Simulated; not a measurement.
# ZrO2 (P2_1/c): the gap up the ladder of methods, part 2 of 2

What gap does each level of theory give for ZrO2 (P2_1/c), and in what time?

Density functionals, hybrids and G0W0, plane waves, PAW. Known limits of the many-body steps: finite bands, screening cutoff and k mesh; no spin-orbit coupling in G0W0.

So far. Step 9 (G0W0@HSE06, 4×4×4 mesh, 358 empty bands, screening to …): Over 23 of 30 irreducible mesh points the G0W0 gap is 5.704 eV, from k = Γ to k = (-0.500, 0.000, 0.000). The HSE06 gap of this run on the mesh is 5.261 eV. The two states that bound the G0W0 gap lie that far apart at the start, so the correction of the gap is 5.704 − 5.261 = +0.443 eV.

In doubt: masses and optical values from hybrid runs of this build are listed as unsure (steps 9, 10), which bears on the screening that GW takes from such a start.

## (11) Gap and time by level

Each gap is the least one over the points named; times are wall times on shared hosts, not benchmarks. A G0W0 time includes the run's own self-consistent start. Runs with listed points see these and the mesh alone, so an edge that moves elsewhere is missed. Rows marked * are further runs, not shown as steps, whose inputs differ from the G0W0 step on the same start in the columns given; solver thresholds can differ too.

| level | mesh | files, cutoff | bands summed, screening | points | gap (eV) | valence top | conduction bottom | least direct gap (eV) | time |
| --- | --- | --- | --- | --- | --- | --- | --- | --- | --- |
| LDA | 4×4×4 | soft_1 PAW, 420 eV | - | mesh and listed points | 3.594 | Γ | (-0.500, 0.000, 0.000) | 3.672 | 8.5 s |
| PBE | 4×4×4 | soft_1 PAW, 420 eV | - | mesh and path | 3.712 | Γ | (-0.500, 0.000, 0.000) | 3.788 | 14 s |
| PBE+SOC | 4×4×4 | soft_1 PAW, 420 eV | - | mesh and listed points | 3.712 | Γ | (-0.500, 0.000, 0.000) | 3.788 | 16 s |
| HSE06 | 4×4×4 | soft_1 PAW, 420 eV | - | mesh and listed points | 5.261 | Γ | (-0.500, 0.000, 0.000) | 5.341 | 56 s |
| PBE0 | 4×4×4 | soft_1 PAW, 420 eV | - | mesh and listed points | 6.025 | Γ | (-0.500, 0.000, 0.000) | 6.106 | 50 s |
| DDH-PBE0 | 4×4×4 | soft_1 PAW, 420 eV | - | mesh and listed points | 5.460 | Γ | (-0.500, 0.000, 0.000) | 5.541 | 69 s |
| G0W0@PBE* | 4×4×4 | soft_1 PAW, 420 eV | 174, 54 eV | 25 of 30 irreducible mesh points | 5.284 | Γ | (-0.500, 0.000, 0.000) | 5.371 | 33 s |
| G0W0@PBE* | 4×4×4 | soft_1 PAW, 420 eV | 406, 108 eV | 25 of 30 irreducible mesh points | 5.138 | Γ | (-0.500, 0.000, 0.000) | 5.223 | 78 s |
| G0W0@PBE | 4×4×4 | soft_1 PAW, 420 eV | 819, 180 eV | 25 of 30 irreducible mesh points | 5.204 | Γ | (-0.500, 0.000, 0.000) | 5.286 | 3 min |
| G0W0@PBE* | 2×2×2 | soft_1 PAW, 420 eV | 406, 108 eV | all 8 irreducible mesh points | 5.134 | Γ | (-0.500, 0.000, 0.000) | 5.220 | 17 s |
| G0W0@HSE06 | 4×4×4 | soft_1 PAW, 420 eV | 406, 108 eV | 23 of 30 irreducible mesh points | 5.704 | Γ | (-0.500, 0.000, 0.000) | 5.793 | 3.2 min |
| G0W0@PBE0 | 4×4×4 | soft_1 PAW, 420 eV | 406, 108 eV | 24 of 30 irreducible mesh points | 5.929 | Γ | (-0.500, 0.000, 0.000) | 6.019 | 2.5 min |

Computed less measured, in eV, for the reports listed at the start; nothing is added to the computed values:

| row | computed (eV) | 4.85 eV (2018) | 4.61 eV (2018) |
| --- | --- | --- | --- |
| LDA, gap | 3.594 | −1.256 | −1.016 |
| PBE, gap | 3.712 | −1.138 | −0.898 |
| PBE+SOC, gap | 3.712 | −1.138 | −0.898 |
| HSE06, gap | 5.261 | +0.411 | +0.651 |
| PBE0, gap | 6.025 | +1.175 | +1.415 |
| DDH-PBE0, gap | 5.460 | +0.610 | +0.850 |
| G0W0@PBE (819 bands, 4×4×4), gap | 5.204 | +0.354 | +0.594 |
| G0W0@HSE06, gap | 5.704 | +0.854 | +1.094 |
| G0W0@PBE0, gap | 5.929 | +1.079 | +1.319 |
| G0W0@PBE (819 bands, 4×4×4), least direct gap | 5.286 | +0.436 | +0.676 |
| G0W0@HSE06, least direct gap | 5.793 | +0.943 | +1.183 |
| G0W0@PBE0, least direct gap | 6.019 | +1.169 | +1.409 |

## (12) Results

```json
{"LDA, over mesh and listed points": "3.594 eV", "PBE, over mesh and path": "3.712 eV", "PBE+SOC, over mesh and listed points": "3.712 eV", "HSE06, over mesh and listed points": "5.261 eV", "PBE0, over mesh and listed points": "6.025 eV", "DDH-PBE0, over mesh and listed points": "5.460 eV", "G0W0@PBE (819 bands, 4×4×4), over 25 of 30 irreducible mesh points": "5.204 eV", "G0W0@HSE06, over 23 of 30 irreducible mesh points": "5.704 eV", "G0W0@PBE0, over 24 of 30 irreducible mesh points": "5.929 eV", "known limits": "finite bands, screening cutoff and k mesh; no spin-orbit coupling in G0W0"}
```

In words: The rows run from 3.594 eV (LDA) to 6.025 eV (PBE0). They differ in mesh, bands and screening cutoff of G0W0 and the points over which the gap was sought as well as in level, so only pairs that share these are like for like. PBE against LDA: 3.712 − 3.594 = +0.118 eV, with the same mesh, files and cutoff, and both edges at the same k points. PBE+SOC against PBE: 3.712 − 3.712 = +0.000 eV, with the same mesh, set of files (read in its fully relativistic form for the spin-orbit run) and cutoff, and both edges at the same k points. The spin-orbit run sees mesh and listed points alone, so its gap is an upper bound: the coupling can move an edge off these points, and the change over the zone, its sign included where it is small, is not known. HSE06 against PBE: 5.261 − 3.712 = +1.549 eV, with the same mesh, files and cutoff, and both edges at the same k points. PBE0 against HSE06: 6.025 − 5.261 = +0.764 eV, with the same mesh, files and cutoff, and both edges at the same k points. DDH-PBE0 against PBE0: 5.460 − 6.025 = −0.565 eV, with the same mesh, files and cutoff, and both edges at the same k points. G0W0@HSE06 against G0W0@PBE with 406 bands: 5.704 − 5.138 = +0.566 eV, with the same mesh, files and cutoffs, and both edges at the same k points. G0W0@PBE0 against G0W0@HSE06 with 406 bands: 5.929 − 5.704 = +0.225 eV, with the same mesh, files and cutoffs, and both edges at the same k points. The dielectric-dependent hybrid took 0.191 of exact exchange, against 0.25 in PBE0. G0W0@PBE (819 bands, 4×4×4) moves the gap of its own start on the mesh by 5.204 − 3.712 = +1.492 eV, between the same two levels. Both edges that PBE shows over mesh and path lie at k points where levels were corrected. Levels at other points were not corrected, so a lower G0W0 gap elsewhere in the zone is not ruled out. G0W0@HSE06 moves the gap of its own start on the mesh by 5.704 − 5.261 = +0.443 eV, between the same two levels. Both edges that HSE06 shows over mesh and listed points lie at k points where levels were corrected. Levels at other points were not corrected, so a lower G0W0 gap elsewhere in the zone is not ruled out. G0W0@PBE0 moves the gap of its own start on the mesh by 5.929 − 6.025 = −0.096 eV, between the same two levels. Both edges that PBE0 shows over mesh and listed points lie at k points where levels were corrected. Levels at other points were not corrected, so a lower G0W0 gap elsewhere in the zone is not ruled out. What spin-orbit coupling does to the G0W0 levels was not computed, so no sum with the G0W0 gap is formed. Against experiment, G0W0@PBE (819 bands, 4×4×4) at 5.204 eV lies +0.354 eV from 4.85 eV (2018) and +0.594 eV from 4.61 eV (2018). The reports themselves run from 4.61 eV to 4.85 eV. The differences hold parts that these runs do not separate: finite bands, cutoffs and mesh, points of the zone that were not corrected, the start of G0W0, spin-orbit coupling missing from it, static nuclei, no electron-hole attraction, and what each experiment reads as the gap. How much each gives is not known from the steps shown. For G0W0@PBE: from 174 bands and 54 eV to 819 bands and 180 eV the gap moves by 5.204 − 5.284 = −0.080 eV (rung by rung 5.284, 5.138, 5.204 eV); bands and screening cutoff rise together, so their parts are not told apart. The gap turns back along the series (5.284, 5.138, 5.204 eV), so no line is drawn and the limit is not known. The other G0W0 rows are shown at one basis each (406 bands), so their distance from the limit is not known here. With the 2×2×2 mesh in place of the 4×4×4 mesh and all else as in the G0W0@PBE row with 406 bands, the gap differs by 5.134 − 5.138 = −0.004 eV, and that of the start by 3.707 − 3.712 = −0.005 eV. The G0W0 runs are scalar-relativistic. G0W0@PBE runs of this series with other atomic data on the same mesh, not shown as steps, give 5.138 eV (hard PAW, 930 eV, 406 bands, screening to 108 eV; the table's row with the same empty bands and screening cutoff has 5.138 eV); where bands and cutoffs differ too, the part of the files is not isolated.

Measured cost of this study's runs, whether or not they are used above (ZrO2, 12 atoms), all on 1 × NVIDIA H100 80GB HBM3 (shared by up to 6 runs) with 3 threads of AMD EPYC 7R13 (Zen 3), shared host:

| run | level | k-mesh | cutoff | empty bands | screening cutoff | frequencies | runs | wall time |
| --- | --- | --- | --- | --- | --- | --- | --- | --- |
| SCF and bands | PBE | 4×4×4 | 420 eV | – | – | – | 1 | 14 s |
| G0W0 | PBE | 2×2×2 to 4×4×4 | 420 eV to 930 eV | 126 to 771 | 54 eV to 180 eV | contour deformation; plasmon pole | 7 | 15 s to 3 min each |
| SCF and bands | HSE06 | 4×4×4 | 420 eV | – | – | – | 1 | 56 s |
| SCF and bands | PBE, spin-orbit | 4×4×4 | 420 eV | – | – | – | 1 | 16 s |
| G0W0 | HSE06 | 4×4×4 | 420 eV | 358 | 108 eV | contour deformation | 1 | 3.2 min |
| SCF and optical response | PBE | 4×4×4 | 420 eV | – | – | – | 1 | 55 s |
| dielectric response | PBE | 4×4×4 | 420 eV | – | – | – | 1 | 43 s |
| G0W0 (altered settings) | PBE | 2×2×2 | 420 eV | 319 | 100 eV | contour deformation | 1 | 9.3 s |
| SCF and bands | PBE0 | 4×4×4 | 420 eV | – | – | – | 1 | 50 s |
| SCF and bands | LDA | 4×4×4 | 420 eV | – | – | – | 1 | 8.5 s |
| G0W0 | PBE0 | 4×4×4 | 420 eV | 358 | 108 eV | contour deformation | 1 | 2.5 min |
| SCF and bands | dielectric-dependent PBE0 | 4×4×4 | 420 eV | – | – | – | 1 | 69 s |

[Paths, hosts, dates, memory and timing lines, banners, echoed tables and standing remarks are left out of the program output.]

[Logs are printed without paths, hosts, clocks, repeated set-up lines and the standing remarks that a program may print on its own settings, such as how far it seeks lower states.]

[Runs of the session that timed out or met a known fault of the program may be left out.]

[Cells called generated may have been cut or substituted from an entry of the Crystallography Open Database or the Materials Project.]

[Hosts, paths, dates, database ids (printed as entryN), source tags and the programs' standing remarks are cut or masked in the printed files.]

[Where an RPA ε∞ is given, it is that of the G0W0 mesh and is not shown converged in it. Names of k-points follow the symmetry that the program found, which can be lower than the space group named. Band edges on a path are those of the sampled points; other points can move an edge, and change direct to indirect where valleys lie close.]

[Hybrid gaps are those of their k-mesh and are not shown converged in it.]
